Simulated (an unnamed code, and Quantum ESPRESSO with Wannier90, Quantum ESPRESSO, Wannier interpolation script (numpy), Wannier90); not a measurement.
# Do two codes agree on the Hall response of Fe?

The same cell of Fe goes through two programs. Which numbers are robust?

Method: PBEsol, plane waves, spinors with spin–orbit coupling; Wannier interpolation on the unnamed code's states, and Quantum ESPRESSO with Wannier90.

**What experiment says.** Anomalous Hall conductivity: 1032 S/cm (counted along the magnetisation); bulk iron, as quoted in X. Wang, D. Vanderbilt, J. R. Yates and I. Souza, arXiv:0708.0858 (2007), Table II.

The database entry behind the starting cell differs from later determinations by our own check (an axis about 0.7 % long against later determinations), so it need not match the best structure at ambient conditions.

## 1. Starting point

It takes space group Im-3m (No. 229, cubic). Conventional cell: a = 2.886 Å, b = 2.886 Å, c = 2.886 Å, α = 90.00°, β = 90.00°, γ = 90.00°. Fe has 8 Fe at 2.50 Å nearest.

Coordinates:

```cif
data_structure
_symmetry_space_group_name_H-M 'P 1'
_symmetry_Int_Tables_number 1
_cell_length_a 2.4993
_cell_length_b 2.4993
_cell_length_c 2.4993
_cell_angle_alpha 109.471
_cell_angle_beta 109.471
_cell_angle_gamma 109.471
_cell_volume 12.02
loop_
_atom_site_label
_atom_site_type_symbol
_atom_site_fract_x
_atom_site_fract_y
_atom_site_fract_z
_atom_site_occupancy
Fe1 Fe 0.00000 0.00000 0.00000 1
```

The cell is taken from the Crystallography Open Database. 

## 2. SCF on spinors, the unnamed code

Anomalous and spin Hall currents need spin–orbit coupling here, so the states are spinors from the start. The run fixes the density and the energy scale for the windows of the Wannier step. With the coupling on, the direction of the moments lowers the symmetry and decides which components may be finite. A path through the zone is solved too, as a test for the model.

Starting order: parallel moments, majority spin along (0.00, 0.00, 1.00).

input.yaml reads:

```yaml
crystal:
  lattice:
    - [-1.443, 1.443, 1.443]
    - [1.443, -1.443, 1.443]
    - [1.443, 1.443, -1.443]
  atoms:
    - { symbol: Fe, position: [0.0, 0.0, 0.0], spin: 2.8, spin_axis: [0.0, 0.0, 1.0] }
kpoints:
  mp_grid: { grid: [10, 10, 10] }
  band_path:
    path:
      - [0.0, 0.0, 0.0]
      - [0.5, -0.5, 0.5]
      - [0.0, 0.0, 0.5]
      - [0.0, 0.0, 0.0]
      - [0.25, 0.25, 0.25]
      - [0.5, -0.5, 0.5]
    npoints: 15
scf:
  occupations: { method: fermi_dirac, width: 0.05 }
  n_extra_bands: 12
  max_iter: 120
hamiltonian:
  xc: pbesol
  pseudopotentials: { kind: nc_fr }
magnetization:
  noncollinear: true
  spin_orbit: true
basis:
  ecutwfc: 980.0
output:
  write_bands: true
  eigenvalues: true
checkpoint:
  write: ck
```

Launch:

```bash
$ dft run input.yaml --threads 2 --pin off --max-ram 6144MiB --backend cpu --events-out ev --progress --plain --runs-dir out
```

Numbers of over 12 decimals in the logs are rounded to 6 here.

What it wrote:

```text
Warning: basis.ecutwfc = 980 eV is below the records' recommended 1224.512381 eV, and the density's cutoff is lower with it unless basis.ecutrho_ratio is high enough to keep the records' density cutoff: compare with a run at a higher cutoff
scf.n_extra_bands = 12 over 16 filled bands (N_el = 16.0): the run solves 28 bands
Engine: dft, aarch64-unknown-linux-gnu
Pseudopotentials: kind: nc_fr
[...]
k-point 0: bands = [... 12 lower, 14.8997, 16.0114, 16.0190, 16.9990, 17.0205, 17.0520, 18.9034, 18.9045, ... 8 higher]
  k-point 1: bands = [... 12 lower, 15.0866, 15.9297, 16.0433, 16.9047, 16.9947, 17.2621, 18.7859, 18.9307, ... 8 higher]
  k-point 2: bands = [... 12 lower, 15.6397, 15.8363, 16.0712, 16.5881, 16.8234, 17.8799, 18.6092, 18.9660, ... 8 higher]
  k-point 101: bands = [... 12 lower, 17.0883, 17.1231, 17.1576, 19.5477, 19.5834, 19.6184, 26.4202, 26.4805, ... 8 higher]
[key lines of the parts left out:]
SCF converged after 14 iterations
Magnetization: |M| = 2.2610 μB,  M = (-0.0000, -0.0000, +2.2610) μB
Free energy (F): -3406.673950 eV
Fermi energy:    17.109115 eV
```

It took 19 s on 2 threads of Arm Neoverse V2, shared host; peak memory 0.4 GiB.

Read from the output:

```
Fermi energy  : 17.11 eV
magnetization : 2.261 μB
```

The run ends ferromagnetic, in the typed pattern.

The cutoff lies under the one recommended for these potentials, to save time; total energies need not be converged at it.

## 3. Wannier functions

Hall sums need up to millions of k-points, far too many to solve directly. Wannier functions carry the Hamiltonian from a coarse mesh to any point. States in the frozen window are kept exactly on the mesh, and the wide outer window gives the s and p orbitals states to project on.

Trial orbitals: Fe 4s, Fe 4p and Fe 3d (18 spinor functions). The windows are counted from the Fermi energy of the run before: outer to 47.4 eV above it, frozen to 3.0 eV.

input.yaml, the sections that differ from step 2:

```yaml
kpoints:
  mp_grid: { grid: [10, 10, 10] }
checkpoint:
  read: ck
  post_process_only: true
output:
  wannier:
    kmesh: [7, 7, 7]
    projections:
      - { species: Fe, l: s, shell: 4 }
      - { species: Fe, l: p, shell: 4 }
      - { species: Fe, l: d, shell: 3 }
    seedname: w
    disentanglement: { window: [8.8, 64.52], frozen_window: [8.8, 20.11] }
# crystal, scf, hamiltonian, magnetization, basis: as in step 2
```

What it wrote:

```text
[...]
Fe: the file doesn't list 4p, so it is added from the neutral free atom
[...]
Crystal: 1 atoms, lattice volume = 12.019 Å³
Basis set: ecut = 980 eV, 887 PW (Γ)
Bands: 28, of which v1, the nominal top of the filled ones, is band 16 counted from 1 (15 counted from 0)
Symmetry: 8 space group operations + 8 with time reversal
[...]
k-points: 102 of 1000 (time reversal used)
[...]
--- Band table (eV; the first three rows and the last of 102) ---
  k-point 0: bands = [... 12 lower, 14.8997, 16.0114, 16.0190, 16.9990, 17.0205, 17.0520, 18.9034, 18.9045, ... 8 higher]
  k-point 1: bands = [... 12 lower, 15.0866, 15.9297, 16.0433, 16.9047, 16.9947, 17.2621, 18.7859, 18.9307, ... 8 higher]
  k-point 2: bands = [... 12 lower, 15.6397, 15.8363, 16.0712, 16.5881, 16.8234, 17.8799, 18.6092, 18.9660, ... 8 higher]
  k-point 101: bands = [... 12 lower, 17.0883, 17.1231, 17.1576, 19.5477, 19.5834, 19.6184, 26.4202, 26.4805, ... 8 higher]
[key lines of the parts left out:]
Magnetization: |M| = 2.2610 μB,  M = (-0.0000, -0.0000, +2.2610) μB
Free energy (F): -3406.673950 eV
Fermi energy:    17.109115 eV
```

Wall time 36 s (2 threads); peak memory 1.1 GiB.

The run warns that some states missed the solver's threshold; the test on the path below shows whether that reached the model.

The run wrote the overlaps, projections and energies for the next step.

## 4. Berry-phase sums

Now the model is summed over the zone. Several meshes show the convergence; the finer ones use the symmetry of the state to skip equivalent points.

A script picks the subspace from the projections, lowers the spread by a short descent, and takes spin and orbital operators from the orthonormalised projections. Pairs of states closer than 0.02 eV are damped in the spin and orbital sums (the key broadening serves the optics alone). Meshes are rounded to multiples of the Wannier mesh, and the results are averaged over the point group, which imposes its zeros and equalities. The tops of the windows are set anew from the energies on the Wannier mesh. The key l_leaves_out drops the listed p shells from the orbital operator. Vectors are given as (σ_yz, σ_zx, σ_xy). The axis is that of the majority spin, which the programs print as a positive magnetization (up less down electrons); the magnetic moment of electrons points against their spin, so papers that count along it give the other sign.

berry.in reads:

```
seed = w
model = projections
fermi_energy = 17.10912
temperature = 300
threads = 2
electrons = 8
moments = -0.000 -0.000 2.240
meshes = 35 35 35  70 70 70  105 105 105
reduce_mesh = true
outer_window = 8.8 61.87
frozen_window = 8.8 20.11
subspace_iterations = 15
spread_steps = 150
start = atomic
l_leaves_out = 2  # p shells of the metals
broadening = 0.1
plane = -0.5 -0.5 -0.0  1 0 0  0 1 0
plane_points = 61
node_window = 0.2
node_mesh = 14
tight_binding_limit = true
bands_file = bands.tsv
path = 0 0 0  0.5 -0.5 0.5  -0 0 0.5  0 0 0  0.25 0.25 0.25  0.5 -0.5 0.5
check_window = 1.5
```

Launch:

```bash
$ python berry.py berry.in
```

What it wrote:

```text
Wannier interpolation of Berry-phase quantities

 bands 44, functions 18, k-points 343 (7 7 7), neighbours 12
 states in the outer window: 28 to 34; frozen: 10 to 12
 subspace: Omega_I = 10.7617 A^2 after 15 iterations; least singular value of the projections 7.73e-02; spread descent 15 steps; share on the trial orbitals 0.9907
 total spread 17.5047 A^2
   n      centre (A)                     spread (A^2)
   1    0.0000    0.0000    0.0000     1.3996
   2    0.0000    0.0000    0.0000     1.4373
   3    0.0000    0.0000    0.0000     1.6081
   4    0.0000    0.0000    0.0000     1.6615
   5    0.0000    0.0000    0.0000     1.6081
   6    0.0000    0.0000    0.0000     1.6615
[...]
sums are averaged over 16 operations of the point group (8 with time reversal)
 Fermi level of the model for 8 electrons at 300 K: 17.1003 eV (-9 meV from the typed one)

 bands on the path within 1.5 eV of the Fermi level: miss against the run's own, r.m.s. 7.0 meV, largest 26 meV (696 levels)
 model ready after 11 s

 anomalous Hall conductivity at the Fermi level (S/cm)
   mesh            T = 0: yz          zx          xy    |  T: yz          zx          xy       seconds   points summed
   35   35   35          0.0         0.0      -742.3  |         0.0         0.0      -732.2       9.7     42875
   70   70   70          0.0         0.0      -756.1  |         0.0         0.0      -665.8       7.9     34986
  105  105  105          0.0         0.0      -767.6  |         0.0         0.0      -755.5      22.1     98784
 mesh 35 35 35: spin Hall z:xy x:yz y:zx      74.5     554.6     546.6; orbital    2253.5    2305.1    2265.7; Nernst   0.000   0.000  -0.688
 mesh 70 70 70: spin Hall z:xy x:yz y:zx      66.2     499.4     496.1; orbital    2327.7    2349.0    2348.0; Nernst   0.000   0.000  -1.547
 mesh 105 105 105: spin Hall z:xy x:yz y:zx      85.3     651.1     671.0; orbital    2298.6    2310.7    2312.7; Nernst   0.000   0.000  -0.732
 without the off-diagonal position elements, mesh 70 70 70, at T:         0.0         0.0      -660.9
 largest part removed by the averaging on the shifted mesh 35 35 35 (noise of model and mesh): ahc 7, shc 110, ohc 38

 at the Fermi level, T = 300 K: states below 8.000, density of states 1.123 /eV a cell
 anomalous Nernst conductivity yz zx xy (A/(m K)):     0.000     0.000    -0.732
 plasma energies xx yy zz (eV):    6.176    6.176    6.151
 spin moment of the model (muB):    0.000    0.000    2.314
 orbital moment about the atoms (muB):   0.0000   0.0000   0.0554
 spin Hall conductivity ((hbar/e) S/cm); rows current, columns field
   x         0.0        0.0        0.0
             0.0        0.0      651.1
             0.0     -671.0        0.0
   y         0.0        0.0     -651.1
             0.0        0.0        0.0
           671.0        0.0        0.0
   z         0.0       85.3        0.0
           -85.3        0.0        0.0
             0.0        0.0        0.0
 orbital (atom-centred) Hall conductivity ((hbar/e) S/cm); rows current, columns field
   x         0.0        0.0        0.0
             0.0        0.0     2310.7
             0.0    -2312.7        0.0
   y         0.0        0.0    -2310.7
             0.0        0.0        0.0
          2312.7        0.0        0.0
   z         0.0     2298.6        0.0
         -2298.6        0.0        0.0
             0.0        0.0        0.0
[...]
curvature map on 61 x 61 points: largest |Omega| x y z (A^2)       25.6       25.6       16.6

 touching points of neighbouring bands within 0.2 eV: 33 found (3 s; the search isn't exhaustive)
    k (fractional)              lower band  E-EF (eV)  Chern number
  -0.1589   0.1589   0.1764        8      -0.055 line or unresolved
   0.1589  -0.1589   0.1764        8      -0.055 line or unresolved
   0.1225  -0.1225  -0.1127        8      -0.096 line or unresolved
  -0.1225   0.1225  -0.1127        8      -0.096 line or unresolved
   0.0858  -0.0858   0.0926        8      -0.097 line or unresolved
  -0.0858   0.0858   0.0926        8      -0.097 line or unresolved
  -0.0780   0.0780  -0.0746        8      -0.094 line or unresolved
   0.0780  -0.0780  -0.0746        8      -0.094 line or unresolved
   0.0832  -0.0832   0.0783        8      -0.095 line or unresolved
  -0.1638   0.1638   0.1887        8      -0.050 line or unresolved
   0.1638  -0.1638   0.1887        8      -0.050 line or unresolved
   0.2449  -0.2449   0.4908        7       0.160 line or unresolved
  -0.2449   0.2449   0.4908        7       0.160 line or unresolved
   0.1822  -0.1822   0.1620        8      -0.051 line or unresolved
  -0.1822   0.1822   0.1620        8      -0.051 line or unresolved
   0.0343   0.0343  -0.0343        9      -0.052       -1
   0.2221  -0.2221  -0.4172        7      -0.037 line or unresolved
  -0.2221   0.2221  -0.4172        7      -0.037 line or unresolved
  -0.4707  -0.4707   0.4707        6       0.013       +1
  -0.2444   0.2444  -0.4847        7       0.155 line or unresolved
   0.2444  -0.2444  -0.4847        7       0.155 line or unresolved
   0.0744  -0.0744   0.0776        8      -0.094 line or unresolved
  -0.4229   0.4229   0.2251        7      -0.013 line or unresolved
   0.4229  -0.4229   0.2251        7      -0.013 line or unresolved
  -0.4983   0.4983  -0.2452        7       0.163 line or unresolved
   0.4983  -0.4983  -0.2452        7       0.163 line or unresolved
   0.4632  -0.4632  -0.2407        7       0.121 line or unresolved
  -0.4632   0.4632  -0.2407        7       0.121 line or unresolved
   0.2404  -0.2404  -0.4620        7       0.118 line or unresolved
  -0.2404   0.2404  -0.4620        7       0.118 line or unresolved
  -0.2213   0.2213   0.2261        9       0.135 line or unresolved
   0.2213  -0.2213   0.2261        9       0.135 line or unresolved
  -0.0343  -0.0343   0.0343        9      -0.052       +1

 done after 60 s
```

Wall time 60 s (2 threads); peak memory 0.64 GiB.

The model follows the run's bands within 1.5 eV of the Fermi energy to 7.0 meV r.m.s. and 26 meV at worst, inside the 50 and 400 meV that were set as limits.

On the meshes from coarse to fine the Hall conductivity along the spin axis at 300 K reads -732, -666 and -756 S/cm. The last step changes it by about 12 %, so the sum is not converged.

On the meshes from coarse to fine the spin Hall component z:xy at 300 K reads 74, 66 and 85 (hbar/e) S/cm. The last step changes it by about 22 %, so the sum is not converged.

T = 300 K, mesh [105, 105, 105]. Anomalous Hall conductivity, xy against shift of the Fermi energy, zero at the neutral filling:

```
shift of the Fermi energy (eV)  anomalous Hall conductivity, xy (S/cm)
                         -1.50                                     243
                         -1.40                                     451
                         -1.35                                     541
                         -1.25                                    51.3
                         -1.20                                    -441
                         -1.10                                   -1177
                         -1.00                                   -1634
                         -0.95                                   -1596
                         -0.85                                    -161
                         -0.75                                     424
                         -0.70                                     294
                         -0.60                                     316
                         -0.55                                     344
                         -0.45                                    -157
                         -0.35                                    -391
                         -0.30                                    -427
                         -0.20                                    -582
                         -0.10                                    -849
                         -0.05                                    -838
                          0.00                                    -756
                          0.05                                    -730
                          0.10                                    -844
                          0.20                                   -5264
                          0.30                                   -3957
                          0.35                                   -1057
                          0.45                                    -384
                          0.55                                    -393
                          0.60                                    -394
                          0.70                                    -380
                          0.75                                    -374
                          0.85                                    -377
                          0.95                                    -363
                          1.00                                    -352
                          1.10                                    -366
                          1.20                                    -394
                          1.25                                    -390
                          1.35                                    -408
                          1.40                                    -419
                          1.50                                    -450
```

T = 300 K, mesh [105, 105, 105]. Spin Hall conductivity, z:xy against shift of the Fermi energy, zero at the neutral filling:

shift of the Fermi energy (eV), spin Hall conductivity, z:xy ((hbar/e) S/cm) and a bar from the least value:
```
    -1.50       -195 ###
    -1.40       -186 ###
    -1.30       -245 #
    -1.20       -289 
    -1.10        -63 ######
    -1.00        249 ###############
    -0.90        816 ##############################
    -0.80        242 ##############
    -0.65        -75 ######
    -0.55        -18 #######
    -0.45         30 #########
    -0.35         94 ##########
    -0.25        133 ###########
    -0.15        100 ###########
    -0.05         90 ##########
     0.00         85 ##########
     0.05         65 ##########
     0.15         22 ########
     0.25          2 ########
     0.35        -76 ######
     0.45        -89 #####
     0.55        -94 #####
     0.65        -94 #####
     0.80        -83 ######
     0.90        -72 ######
     1.00        -55 ######
     1.10        -42 #######
     1.20        -30 #######
     1.30        -16 #######
     1.40          7 ########
     1.50         33 #########
```

## 5. The state with spin–orbit coupling, Quantum ESPRESSO

The second program starts from the same cell and the same pattern of moments (typed as fractions of the valence charge, somewhat larger).

Starting order: parallel moments, majority spin along (0.00, 0.00, 1.00).

scf.in reads:

```
&control
  calculation = 'scf', prefix = 'w', outdir = './tmp', pseudo_dir = './pseudo'
/
&system
  ibrav = 0, nat = 1, ntyp = 1
  ecutwfc = 77
  occupations = 'smearing', smearing = 'fd', degauss = 0.003675
  nbnd = 29
  noncolin = .true., lspinorb = .true.
  starting_magnetization(1) = 0.262, angle1(1) = 0.0000, angle2(1) = 0.0000
/
&electrons
  conv_thr = 1e-09, mixing_beta = 0.4, mixing_mode = 'plain', electron_maxstep = 100
/
CELL_PARAMETERS angstrom
 -1.44300000 1.44300000 1.44300000
 1.44300000 -1.44300000 1.44300000
 1.44300000 1.44300000 -1.44300000
ATOMIC_SPECIES
 Fe 1.0 Fe.upf
ATOMIC_POSITIONS crystal
 Fe 0.00000000 0.00000000 0.00000000
K_POINTS automatic
 10 10 10 0 0 0
```

Launch:

```bash
$ OMP_NUM_THREADS=1 mpirun -n 2 pw.x -nk 2 -in scf.in > scf.out
```

What it wrote:

```text
[excerpt: banner, timings and solver notes left out]
Program PWSCF v.7.5 starts
     bravais-lattice index     =            0
     lattice parameter (alat)  =       4.7231  a.u.
     unit-cell volume          =      81.1065 (a.u.)^3
     number of atoms/cell      =            1
     number of atomic types    =            1
     number of electrons       =        16.00
     number of Kohn-Sham states=           29
[...]
Called by *egterg:
     Called by h_psi:
     General routines
     Parallel routines
=------------------------------------------------------------------------------=
   JOB DONE.
=------------------------------------------------------------------------------=
=------------------------------------------------------------------------------=
   JOB DONE.
=------------------------------------------------------------------------------=
[key lines of the parts left out:]
total magnetization       =     0.00     0.00     2.26 Bohr mag/cell
!    total energy              =    -250.39474167 Ry
the Fermi energy is    17.1100 ev
convergence has been achieved in  13 iterations
```

This step gave:

- Fermi energy: 17.11 eV
- magnetization: 0, 0, 2.26 μB
- absolute magnetization: 2.41 μB

The run ends ferromagnetic, in the typed pattern.

[end of part 1 of 2]

[Logs and program files are shortened in this print: banners, set-up blocks, solver, clock and traceback lines can be left out without a mark of their own.]

[Logs are printed without paths, hosts, clocks, repeated set-up lines and the standing remarks that a program may print on its own settings, such as how far it seeks lower states.]

[Hosts, paths, dates, database ids (printed as entryN), source tags and the programs' standing remarks are cut or masked in the printed files.]

[Where a cell is said to come from a database of computed structures, the database is the Materials Project.]

[Lattice constants of own cells that a recipe calls measured were typed without a cited source.]
